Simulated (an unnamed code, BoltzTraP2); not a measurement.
## Band extrema and thermoelectric coefficients of CaAlSiH

Wanted: the gap, valleys, effective masses and constant-relaxation-time transport of CaAlSiH.

Main program and level: unnamed code; DFT LDA, scalar-relativistic, plane waves, PAW.

## Step 1: The structure

Symmetry: P3m1, No. 156, trigonal system. The conventional cell has a = 4.143 Å, b = 4.143 Å, c = 4.698 Å, α = 90.00°, β = 90.00°, γ = 120.00°. Nearest to Ca lie 3 H at 2.42 Å and 3 Si at 3.14 Å. Al has 1 H at 1.75 Å and 3 Si at 2.45 Å nearest. Nearest to Si lie 3 Al at 2.45 Å and 3 Ca at 3.14 Å. Nearest to H lie 1 Al at 1.75 Å and 3 Ca at 2.42 Å. Farther neighbours are not listed.

## Step 2: A first look on a coarse mesh

A cheap first run: it tells metal from semiconductor and sets the mesh and the occupations of what follows.

Contents of input.yaml:

```yaml
crystal:
  lattice:
    - [4.14328, 0.0, 0.0]
    - [-2.07164, 3.588186, 0.0]
    - [0.0, 0.0, 4.698226]
  atoms:
    - { symbol: Ca, position: [0.0, 0.0, 0.999921] }
    - { symbol: Al, position: [0.666667, 0.333333, 0.457112] }
    - { symbol: Si, position: [0.333333, 0.666667, 0.565892] }
    - { symbol: H, position: [0.666667, 0.333333, 0.083775] }
kpoints:
  mp_grid: { grid: [6, 6, 4] }
hamiltonian:
  xc: lda
scf:
  occupations: { method: gaussian, width: 0.1 }
output:
  forces: true
  stress: true
  eigenvalues: true
```

Launch:

```bash
dft run input.yaml --threads 2 --pin off --max-ram 5120MiB --backend cpu --events-out ev --progress --plain --runs-dir out
```

Numbers of over 12 decimals in the logs are rounded to 6 here.

The program printed:

```text
Warning: the atoms were moved onto the symmetric positions of the space group found under crystal.symmetry.tolerance 1.0e-5 (fractional; no operation is sought that the atoms, as they stand in a round, miss by more than twice it, and no atom is moved by as much as it), and the run uses the moved positions. Before a round's move an operation carried an atom to 5.18e-6 Å from where it should land, the largest such dist [...]
Engine: dft, aarch64-unknown-linux-gnu
Pseudopotentials: kind: paw
Pseudopotential: Ca, paw, valence charge 10, recommended cutoff 420 eV (normal), Ca.paw
Pseudopotential: Al, paw, valence charge 3, recommended cutoff 420 eV (normal), Al.paw
Pseudopotential: Si, paw, valence charge 4, recommended cutoff 420 eV (normal), Si.paw
Pseudopotential: H, paw, valence charge 1, recommended cutoff 420 eV (normal), H.paw
Functional definition: SPW92
  exchange = slater_x
  correlation = pw_c
Crystal: 4 atoms, lattice volume = 69.848 Å³
Basis set: ecut = 420 eV, 1347 PW (Γ)
Bands: 13, of which v1, the nominal top of the filled ones, is band 9 counted from 1 (8 counted from 0)
Symmetry: 6 space group operations
Space group: P3m1 (ITA 156), of the structure as read, at distance tolerance 4.1e-5 Å
k-points: 24 of 144 (time reversal used)
Non-local potential: Ca, projectors of the file, l = 0: 3, l = 1: 2, l = 2: 2
Non-local potential: Al, projectors of the file, l = 0: 2, l = 1: 2, l = 2: 1
Non-local potential: Si, projectors of the file, l = 0: 2, l = 1: 2, l = 2: 2
Non-local potential: H, projectors of the file, l = 0: 2, l = 1: 1
PAW form: soft (Blöchl's): semilocal exchange-correlation on the pseudo side does not see the compensation charge
PAW frozen core: Ca, regenerated for the run's functional, and the local potential with it (the file was generated under x = pbe(κ = 0.804, μ = 0.219515), c = pbe(β = 0.066725))
PAW frozen core: Al, regenerated for the run's functional, and the local potential with it (the file was generated under x = pbe(κ = 0.804, μ = 0.219515), c = pbe(β = 0.066725))
PAW frozen core: Si, regenerated for the run's functional, and the local potential with it (the file was generated under x = pbe(κ = 0.804, μ = 0.219515), c = pbe(β = 0.066725))
PAW one-centre angular grid: Ca, 110 points (default); XC on 64 Gauss nodes
PAW one-centre angular grid: Al, 110 points (default); XC on 64 Gauss nodes
PAW one-centre angular grid: Si, 110 points (default); XC on 64 Gauss nodes
PAW one-centre angular grid: H, 110 points (default); XC on 64 Gauss nodes
Initial density: superposition of atomic densities (neutral atoms: chi_scale 0, normalization atom), corrected by the library's trained network
Initial wavefunctions: pseudopotential atomic-orbital guess
Functional: x = slater, c = lda
SCF iter   1: F=—  HF=-2911.514638 eV  |F-HF|=—  |Δ(HF+E_count)|=         —  Δρ=6.71e-3  dr2=2.49e-2  ethr=1.77e-3  ⟨swp⟩=7.0  Hψ=2233  notcnv=0
preconditioner: auto → none  [insulator: Δε(μ)=0.192 eV  Ē_g=6.655 eV  σ=0.100 eV  W_gap=0.80  n_scr=8 (ndim 8)  ℏωp=14.1 eV  f_vac=0.000  D(μ)=0.11/eV (n_scr^D=0)  ε∞_Penn≈5.5]
SCF iter   2: F=—  HF=-2911.507540 eV  |F-HF|=—  |Δ(HF+E_count)|=   7.10e-3  Δρ=2.54e-3  dr2=3.10e-3  ethr=1.38e-4  ⟨swp⟩=1.9  Hψ=564  notcnv=0
SCF iter   3: F=—  HF=-2911.506976 eV  |F-HF|=—  |Δ(HF+E_count)|=   5.65e-4  Δρ=4.96e-4  dr2=2.10e-4  ethr=1.72e-5  ⟨swp⟩=2.1  Hψ=402  notcnv=0
SCF iter   4: F=—  HF=-2911.506927 eV  |F-HF|=—  |Δ(HF+E_count)|=   4.83e-5  Δρ=1.84e-4  dr2=3.60e-5  ethr=1.17e-6  ⟨swp⟩=2.2  Hψ=457  notcnv=0
SCF iter   5: F=—  HF=-2911.506919 eV  |F-HF|=—  |Δ(HF+E_count)|=   7.97e-6  Δρ=3.46e-5  dr2=6.73e-7  ethr=2.00e-7  ⟨swp⟩=2.2  Hψ=417  notcnv=0
SCF iter   6: F=-2911.506919 eV  HF=-2911.506919 eV  |F-HF|=4.45e-9  |Δ(HF+E_count)|=   6.32e-8  Δρ=7.01e-6  dr2=2.38e-8  ethr=5.56e-10  ⟨swp⟩=5.5  Hψ=1602  notcnv=0
SCF 1 converged in 6 iterations: F = -2911.506919 eV  dr2 = 2.38e-8
  greatest PAW one-centre occupation: 0.996 electrons in one spin orbital (limit 2), on the Ca atom at site 0 (counted from 0), in its partial waves of l = 0
SCF converged after 6 iterations
Free energy (F): -2911.506919 eV
Harris-Foulkes:  -2911.506919 eV  (|F-HF|=4.45e-9)
Internal energy: -2911.506663 eV  (E = F + TS)
E sigma→0 (E₀):  -2911.506791 eV
Entropy (-TS):   -0.000256 eV (-0.064 meV/atom)
Fermi energy:    6.809556 eV
--- Per-component energies (eV) ---
  E_band       = -136.829995
  E_kinetic    = 353.424544
  E_local      = -833.695866  (includes V_loc(G=0)·N_el)
  E_nonlocal   = 106.365303
  E_hartree    = 284.156162
  E_xc         = -238.065704
  E_vxc        = -257.785470  (∫ρ·V_xc dr)
  E_paw        = -1746.224779  (= ΣΔE_a)
  E_vpaw       = -73.449059  (= ΣTr[D̂ρ^β])
  E_aug_tail   = -0.001143  (compensation charges beyond the density's cutoff)
  E_ewald      = -837.888393
  E_core_change = 0.423213  (= ΣΔE_core)
  E_smearing   = -0.000256  (= −TS)
  E_closure    = -0.000000  (closes the sum)
  Σ components = -2911.506919   (vs F -2911.506919, Δ=0.00e0)
--- Forces (eV/Å), atoms counted from 1 ---
  atom   1  Ca     0.00000000     0.00000000    -0.01150931
  atom   2  Al     0.00000000     0.00000000     0.04493889
  atom   3  Si    -0.00000000    -0.00000000     0.01090038
  atom   4  H     -0.00000000    -0.00000000    -0.04437294
  max |Σ_I F_I| component: 4.30e-5 eV/Å
--- Stress (GPa, compression-positive) ---
       -3.784024      -0.000000       0.000000
       -0.000000      -3.784024       0.000000
        0.000000       0.000000      -3.428887
  P = ⅓ Tr σ = -3.6656 GPa (-36.656 kbar)
--- Band table (eV; the first three rows and the last of 24) ---
  k-point 0: bands = [... 5 lower, 2.1260, 4.7441, 5.7361, 5.7361, 8.1032, 9.2061, 9.2062, 9.9529]
  k-point 1: bands = [... 5 lower, 1.0325, 5.7913, 5.9404, 5.9404, 8.3718, 8.3718, 8.5031, 9.5058]
  k-point 2: bands = [... 5 lower, 0.1357, 6.2063, 6.2063, 6.6979, 7.9988, 7.9988, 8.7794, 8.7794]
  k-point 23: bands = [... 5 lower, 0.4251, 2.1631, 3.1516, 4.7897, 7.9306, 10.0771, 10.5024, 10.6436]
```

It took 1.1 s on 2 threads of Arm Neoverse V2, shared host; peak memory 0.31 GiB; 2 s of CPU time.

A gap read on the k-mesh alone can miss the band edges.

This step gave:

* free energy: -2911.5069 eV
* energy at zero smearing: -2911.5068 eV
* pressure: -3.666 GPa
* energy per atom: -727.8767 eV
* volume per atom: 17.46 Å³
* VBM k: 0, 0, -0.5
* CBM k: 0, -0.5, 0
* gap on the ground-state mesh: 0.2608 eV
* direct gap on the ground-state mesh: 1.204 eV

The cell starts stretched (-3.7 GPa), and the mesh shows a gap of 0.26 eV.

## Step 3: Relaxation

Band edges move by tens of meV for each per cent of volume, so cell and ions are relaxed before anything is read from the bands.

input.yaml, the sections that differ from step 2:

```yaml
kpoints:
  mp_grid: { grid: [12, 12, 8] }
scf:
  occupations: { method: gaussian, width: 0.01 }
output:
  forces: true
  stress: true
  eigenvalues: true
  write_density: true
  write_potential: true
  elf: true
  volumetric_format: npy
relax:
  adjacent_minimum: "off"
  f_tol: 0.005
  max_steps: 80
  cell: { stress_tol: 0.05 }
# crystal, hamiltonian: as in step 2
```

The program printed:

```text
[...]
Crystal: 4 atoms, lattice volume = 69.848 Å³
Basis set: ecut = 420 eV, 1347 PW (Γ)
Bands: 13, of which v1, the nominal top of the filled ones, is band 9 counted from 1 (8 counted from 0)
Symmetry: 6 space group operations
[...]
k-points: 131 of 1152 (time reversal used)
[...]
SCF iter   1: F=—  HF=-2911.522408 eV  |F-HF|=—  |Δ(HF+E_count)|=         —  Δρ=6.75e-3  dr2=2.54e-2  ethr=1.77e-3  ⟨swp⟩=7.6  Hψ=12831  notcnv=0
[...]
SCF iter   6: F=-2911.514579 eV  HF=-2911.514579 eV  |F-HF|=2.90e-8  |Δ(HF+E_count)|=   2.55e-7  Δρ=8.46e-6  dr2=6.08e-8  ethr=5.56e-10  ⟨swp⟩=6.5  Hψ=10477  notcnv=0
SCF 1 converged in 6 iterations: F = -2911.514579 eV  dr2 = 6.08e-8
[...]
relax step   1: F+E_penalty+E_count = -2911.51457933 eV  Δ(F+E_penalty+E_count) = +0.000e0 eV  max|allowed force component| = 4.123e-2 eV/Å  Δτ_max = 0.0000 Å  P = -3.655 GPa  Ω = 69.848 Å³  (6 SCF iters, dr2 threshold 1.00e-7 eV, accepted)
Crystal: 4 atoms, lattice volume = 63.967 Å³
Basis set: ecut = 420 eV, 1263 PW (Γ)
[...]
iter 1 solved again at ethr=1.57e-4 eV; its pass at ethr=3.10e-3 eV (dr2=2.82e-2 eV) is discarded
[...]
SCF iter   6: F=-2911.560608 eV  HF=-2911.560608 eV  |F-HF|=5.98e-8  |Δ(HF+E_count)|=   5.44e-9  Δρ=1.15e-5  dr2=8.82e-8  ethr=2.22e-9  ⟨swp⟩=9.1  Hψ=12368  notcnv=0
SCF 2 converged in 6 iterations: F = -2911.560608 eV  dr2 = 8.82e-8
relax step   2: F+E_penalty+E_count = -2911.56060808 eV  Δ(F+E_penalty+E_count) = -4.603e-2 eV  max|allowed force component| = 2.867e-1 eV/Å  Δτ_max = 0.0738 Å  P = +0.982 GPa  Ω = 63.967 Å³  energy of the carried Pulay correction = +1.967e-3 eV  (6 SCF iters, dr2 threshold 4.00e-7 eV, accepted)
Crystal: 4 atoms, lattice volume = 64.958 Å³
Basis set: ecut = 420 eV, 1275 PW (Γ)
[...]
SCF iter   6: F=-2911.571799 eV  HF=-2911.571799 eV  |F-HF|=2.49e-9  |Δ(HF+E_count)|=   1.89e-8  Δρ=9.94e-6  dr2=3.46e-8  ethr=2.22e-9  ⟨swp⟩=9.0  Hψ=12130  notcnv=0
SCF 3 converged in 6 iterations: F = -2911.571799 eV  dr2 = 3.46e-8
relax step   3: F+E_penalty+E_count = -2911.57179901 eV  Δ(F+E_penalty+E_count) = -1.119e-2 eV  max|allowed force component| = 2.147e-1 eV/Å  Δτ_max = 0.0669 Å  P = -0.143 GPa  Ω = 64.958 Å³  energy of the carried Pulay correction = +1.623e-3 eV  (6 SCF iters, dr2 threshold 4.00e-7 eV, accepted)
[...]
relax step   4: F+E_penalty+E_count = -2911.57621689 eV  Δ(F+E_penalty+E_count) = -4.418e-3 eV  max|allowed force component| = 8.400e-2 eV/Å  Δτ_max = 0.0423 Å  P = -0.260 GPa  Ω = 64.899 Å³  energy of the carried Pulay correction = +1.644e-3 eV  (5 SCF iters, dr2 threshold 4.00e-7 eV, accepted)
[...]
relax step   5: F+E_penalty+E_count = -2911.57761521 eV  Δ(F+E_penalty+E_count) = -1.398e-3 eV  max|allowed force component| = 3.168e-2 eV/Å  Δτ_max = 0.0116 Å  P = -0.012 GPa  Ω = 64.666 Å³  energy of the carried Pulay correction = +1.724e-3 eV  (4 SCF iters, dr2 threshold 4.00e-7 eV, accepted)
[...]
relax step   6: F+E_penalty+E_count = -2911.57768736 eV  Δ(F+E_penalty+E_count) = -7.215e-5 eV  max|allowed force component| = 2.516e-2 eV/Å  Δτ_max = 0.0061 Å  P = -0.046 GPa  Ω = 64.647 Å³  energy of the carried Pulay correction = +1.731e-3 eV  (4 SCF iters, dr2 threshold 6.27e-8 eV, accepted)
[...]
relax step   7: F+E_penalty+E_count = -2911.57775729 eV  Δ(F+E_penalty+E_count) = -6.994e-5 eV  max|allowed force component| = 5.020e-4 eV/Å  Δτ_max = 0.0027 Å  P = +0.003 GPa  Ω = 64.607 Å³  energy of the carried Pulay correction = +1.744e-3 eV  (4 SCF iters, dr2 threshold 3.99e-8 eV, accepted)
[...]
SCF iter   1: F=—  HF=-2911.576563 eV  |F-HF|=—  |Δ(HF+E_count)|=         —  Δρ=9.67e-5  dr2=5.97e-7  ethr=1.19e-6  ⟨swp⟩=2.3  Hψ=16775  notcnv=0
eigensolver tolerance schedule: the retry pair's looser diagonalisation over-reported the residual by 356.47 of it (diagonalisation noise at 0.16 of the residual, at the tolerance the schedule requests for it); recorded, not acted on — ethr = c·dr2/N_el stays at c = 1.0e-1
[...]
SCF iter   2: F=—  HF=-2911.576564 eV  |F-HF|=—  |Δ(HF+E_count)|=   5.86e-7  Δρ=4.80e-5  dr2=1.36e-7  ethr=3.32e-9  ⟨swp⟩=2.0  Hψ=2379  notcnv=0
[...]
SCF iter   5: F=-2911.576564 eV  HF=-2911.576564 eV  |F-HF|=3.64e-12  |Δ(HF+E_count)|=  1.64e-11  Δρ=1.89e-7  dr2=1.16e-11  ethr=1.00e-12  ⟨swp⟩=6.0  Hψ=7293  notcnv=0
SCF 8 converged in 5 iterations: F = -2911.576564 eV  dr2 = 1.16e-11
relax step   8: F+E_penalty+E_count = -2911.57656412 eV  Δ(F+E_penalty+E_count) = +1.193e-3 eV  max|allowed force component| = 5.081e-4 eV/Å  Δτ_max = 0.0000 Å  P = -0.023 GPa  Ω = 64.607 Å³  stress off target by 3.75e-2 GPa  SCF on the basis re-selected at this cell (its energy is not comparable with the rows above)  (5 SCF iters)
basis re-selected at this cell: Δ(F+E_penalty+E_count) = +1.193e-3 eV, ΔP = -0.026 GPa vs the last step (what re-selecting the basis moved, of the pressure what is left beyond the Pulay correction that the steps carried, after the strain that the cell walked since its last selection, with what the two solves' SCF thresholds leave and, on support functions, any second-order correction that the steps lacked; it is no measure of the basis error at this ecutwfc). The dense FFT grid was sized anew with the basis: this SCF ran on 30×30×30 points, the steps before it on 30×30×32, so part of this shift can come from that change (see relax.cell in the input reference). [rest of the remark cut]
SCF converged after 5 iterations
Free energy (F): -2911.576564 eV
[...]
Internal energy: -2911.576564 eV  (E = F + TS)
E sigma→0 (E₀):  -2911.576564 eV
Fermi energy:    7.667270 eV
[...]
--- Forces (eV/Å), atoms counted from 1 ---
  atom   1  Ca     0.00000000     0.00000000     0.00012193
  atom   2  Al     0.00000000    -0.00000000    -0.00050497
  atom   3  Si    -0.00000000     0.00000000     0.00044668
  atom   4  H     -0.00000000     0.00000000    -0.00005132
  max |Σ_I F_I| component: 1.23e-5 eV/Å
--- Stress (GPa, compression-positive) ---
       -0.015817       0.000000      -0.000000
        0.000000      -0.015817      -0.000000
       -0.000000      -0.000000      -0.037538
  P = ⅓ Tr σ = -0.0231 GPa (-0.231 kbar)
--- Band table (eV; the first three rows and the last of 131) ---
  k-point 0: bands = [... 5 lower, 3.0073, 5.5862, 6.2506, 6.2506, 8.7820, 9.8801, 9.8801, 10.8681]
  k-point 1: bands = [... 5 lower, 2.5676, 5.9733, 6.3170, 6.3170, 8.9381, 9.4782, 9.4782, 11.0115]
  k-point 2: bands = [... 5 lower, 1.7305, 6.4971, 6.4971, 6.6810, 8.9791, 8.9791, 9.3519, 10.3688]
  k-point 130: bands = [... 5 lower, 1.1181, 2.5896, 3.7405, 5.3894, 8.8436, 11.1045, 11.5220, 11.7047]
--- Relaxed structure (7 steps of the walk, 7 accepted, 1 SCFs on fresh bases) ---
  F+E_penalty+E_count = -2911.57656412 eV   max|allowed force component| = 5.081e-4 eV/Å   (the final SCF, on the basis selected at the relaxed cell)
  cell:  # Å, volume = 64.6072 Å³
    - [4.089665, -3.968309130309517e-18, -1.9490954898354728e-17]
    - [-2.044833, 3.541754, 9.745477449177364e-18]
    - [-2.2101549421397134e-17, 0, 4.460413]
  atoms:
    - { symbol: Ca, position: [6.535743659467519e-17, -2.775557561562891e-17, 1.007004] }
    - { symbol: Al, position: [0.666667, 0.333333, 0.464075] }
    - { symbol: Si, position: [0.333333, 0.666667, 0.565911] }
    - { symbol: H, position: [0.666667, 0.333333, 0.069711] }
```

Elapsed: 46 s, on 2 threads; peak memory 0.47 GiB; 90 s of CPU time.

The steps of the relaxation:

```csv
step,energy less that of the first step (eV),largest force component (eV/Å),pressure (GPa),volume (Å³)
1,0.0000,0.0412,-3.66,69.85
2,-0.0460,0.2867,0.98,63.97
3,-0.0572,0.2147,-0.14,64.96
4,-0.0616,0.0840,-0.26,64.90
5,-0.0630,0.0317,-0.01,64.67
6,-0.0631,0.0252,-0.05,64.65
7,-0.0632,0.0005,0.00,64.61
8*,-0.0620,0.0005,-0.02,64.61
```

Relaxation steps marked * repeat the geometry before them on a plane-wave basis chosen anew for their cell, so energy and pressure can jump there.

The run keeps the 6 symmetry operations that it works with, so distortions that break them were not tested.

```csv
"conventional cell, symmetrised",before,after,change
a (Å),4.143,4.090,-1.3 %
b (Å),4.143,4.090,-1.3 %
c (Å),4.698,4.460,-5.1 %
volume (Å³/atom),17.46,16.15,-7.5 %
```

The atoms that moved most (Å, as changes of fractional coordinates times the final cell):

```csv
atom,dx,dy,dz,length
H4,0.000,0.000,-0.063,0.063
Ca1,0.000,0.000,0.032,0.032
Al2,0.000,0.000,0.031,0.031
```

Numbers from this step:

```yaml
free_energy: -2911.5766 eV
pressure: -0.02306 GPa
energy_per_atom: -727.8941 eV
volume_per_atom: 16.15 Å³
cbm_k: 0, 0.4167, 0.25
gap_on_the_ground_state_mesh: 0.1284 eV
direct_gap_on_the_ground_state_mesh: 0.9818 eV
```

ELF in the ac plane at fractional y = 0.333, with atoms of Al and H within 0.2 Å of it. It is the smooth field of the valence electrons, not physical close to the nuclei.

Ten even steps from '_' (0.40 × 1e-1) to '@' (9.99 × 1e-1), each cell a mean:
```
____________..++%%@@%%**::__
____________..::==++==--..__
::::::::::::..............::
============----::::::::--==
************++==--::::==++**
##********####++..__..==**##
##******######==______::**##
##******####**::__..____**##
**********##++::________++**
++++++++++++==::......::==++
----::--------==**##**++----
..________..--**@@@@@@%%==::
____________==%%@@@@@@@@++..
____________==%%@@@@@@@@**..
____________--%%@@@@@@@@++__
```
Columns run along a (4.1 Å), rows up along c (4.5 Å). Atoms in or near the plane, at fractional coordinates: Al at (0.67, 0.46), H at (0.67, 0.07).

Electrostatic potential energy in the ac plane at fractional y = 0.333, with atoms of Al and H within 0.2 Å of it. With pseudopotentials it is smooth inside the atoms' cores, unlike the true potential.

Values in eV, 15 rows by 14 columns, each cell a mean:
```
  6   5   4   5   6   7   9   9   7   6   7   8   9   8
  7   6   6   6   7   8   9   9   9   9   9   9   9   9
  8   7   7   7   8   9   9   9   9   9   9   9   9   9
  8   8   7   7   8   9   8   8   6   6   6   7   8   9
  8   7   7   7   8   8   7   4  -1  -3  -2   2   6   8
  7   7   6   6   7   7   3  -4 -10 -11 -10  -7   2   6
  7   6   6   6   7   6  -1 -10  -8  -3  -6 -11  -4   4
  7   7   7   7   7   5  -4 -11  -2   4   0  -9  -7   3
  7   8   8   8   8   6  -3 -11  -5   1  -3 -10  -6   3
  8   9   9   9   8   7   1  -7 -11  -9 -10 -10  -1   5
  8   9   9   9   8   8   5   1  -5  -7  -6  -2   4   7
  8   8   7   8   8   8   8   6   3   1   2   5   7   8
  7   6   6   6   7   8   8   7   0  -8  -3   5   8   8
  6   5   4   5   6   7   8   7  -8 -12 -10   3   8   8
  6   4   3   4   6   7   8   7  -3 -12  -7   5   8   8
```
Columns run along a (4.1 Å; values clipped at the 3rd and 97th percentile), rows up along c (4.5 Å). Atoms in or near the plane, at fractional coordinates: Al at (0.67, 0.46), H at (0.67, 0.07).

Valence density in the ac plane at fractional y = 0.333, with atoms of Al and H within 0.2 Å of it. It is the smooth field of the valence electrons, not physical close to the nuclei.

Values in e/Å³, 15 rows by 14 columns, each cell a mean:
```
0.1 0.1 0.1 0.1 0.1 0.1 0.1 0.2 0.3 0.3 0.3 0.2 0.1 0.1
0.1 0.1 0.1 0.1 0.1 0.1 0.1 0.1 0.1 0.2 0.1 0.1 0.1 0.1
0.1 0.1 0.1 0.1 0.1 0.1 0.1 0.1 0.1 0.1 0.1 0.1 0.1 0.1
0.1 0.2 0.2 0.2 0.1 0.1 0.1 0.1 0.1 0.1 0.1 0.1 0.1 0.1
0.2 0.2 0.2 0.2 0.2 0.2 0.2 0.2 0.2 0.1 0.2 0.2 0.2 0.2
0.2 0.2 0.2 0.2 0.2 0.2 0.2 0.2 0.2 0.1 0.1 0.2 0.2 0.2
0.3 0.2 0.2 0.2 0.2 0.3 0.3 0.2 0.1 0.1 0.1 0.2 0.3 0.3
0.2 0.2 0.2 0.2 0.2 0.3 0.3 0.2 0.1 0.1 0.1 0.1 0.2 0.3
0.2 0.2 0.2 0.2 0.2 0.2 0.2 0.2 0.1 0.1 0.1 0.1 0.2 0.2
0.2 0.1 0.1 0.1 0.2 0.2 0.2 0.2 0.2 0.1 0.2 0.2 0.2 0.2
0.1 0.1 0.1 0.1 0.1 0.1 0.2 0.2 0.3 0.3 0.3 0.2 0.2 0.1
0.1 0.1 0.1 0.1 0.1 0.1 0.2 0.2 0.4 0.5 0.4 0.3 0.2 0.1
0.1 0.1 0.1 0.1 0.1 0.1 0.2 0.3 0.6 0.9 0.7 0.4 0.2 0.1
0.1 0.1 0.1 0.1 0.1 0.1 0.2 0.3 0.8 1.5 1.0 0.5 0.2 0.1
0.1 0.1 0.1 0.1 0.1 0.1 0.1 0.2 0.6 1.0 0.7 0.4 0.2 0.1
```
Columns run along a (4.1 Å), rows up along c (4.5 Å). Atoms in or near the plane, at fractional coordinates: Al at (0.67, 0.46), H at (0.67, 0.07).

[end of part 1 of 3]

[Launcher and loader lines and one remark on files are left out of these logs.]

[Logs are printed without paths, hosts, clocks, repeated set-up lines and the standing remarks that a program may print on its own settings, such as how far it seeks lower states.]

[Hosts, paths, dates, database ids (printed as entryN), source tags and the programs' standing remarks are cut or masked in the printed files.]
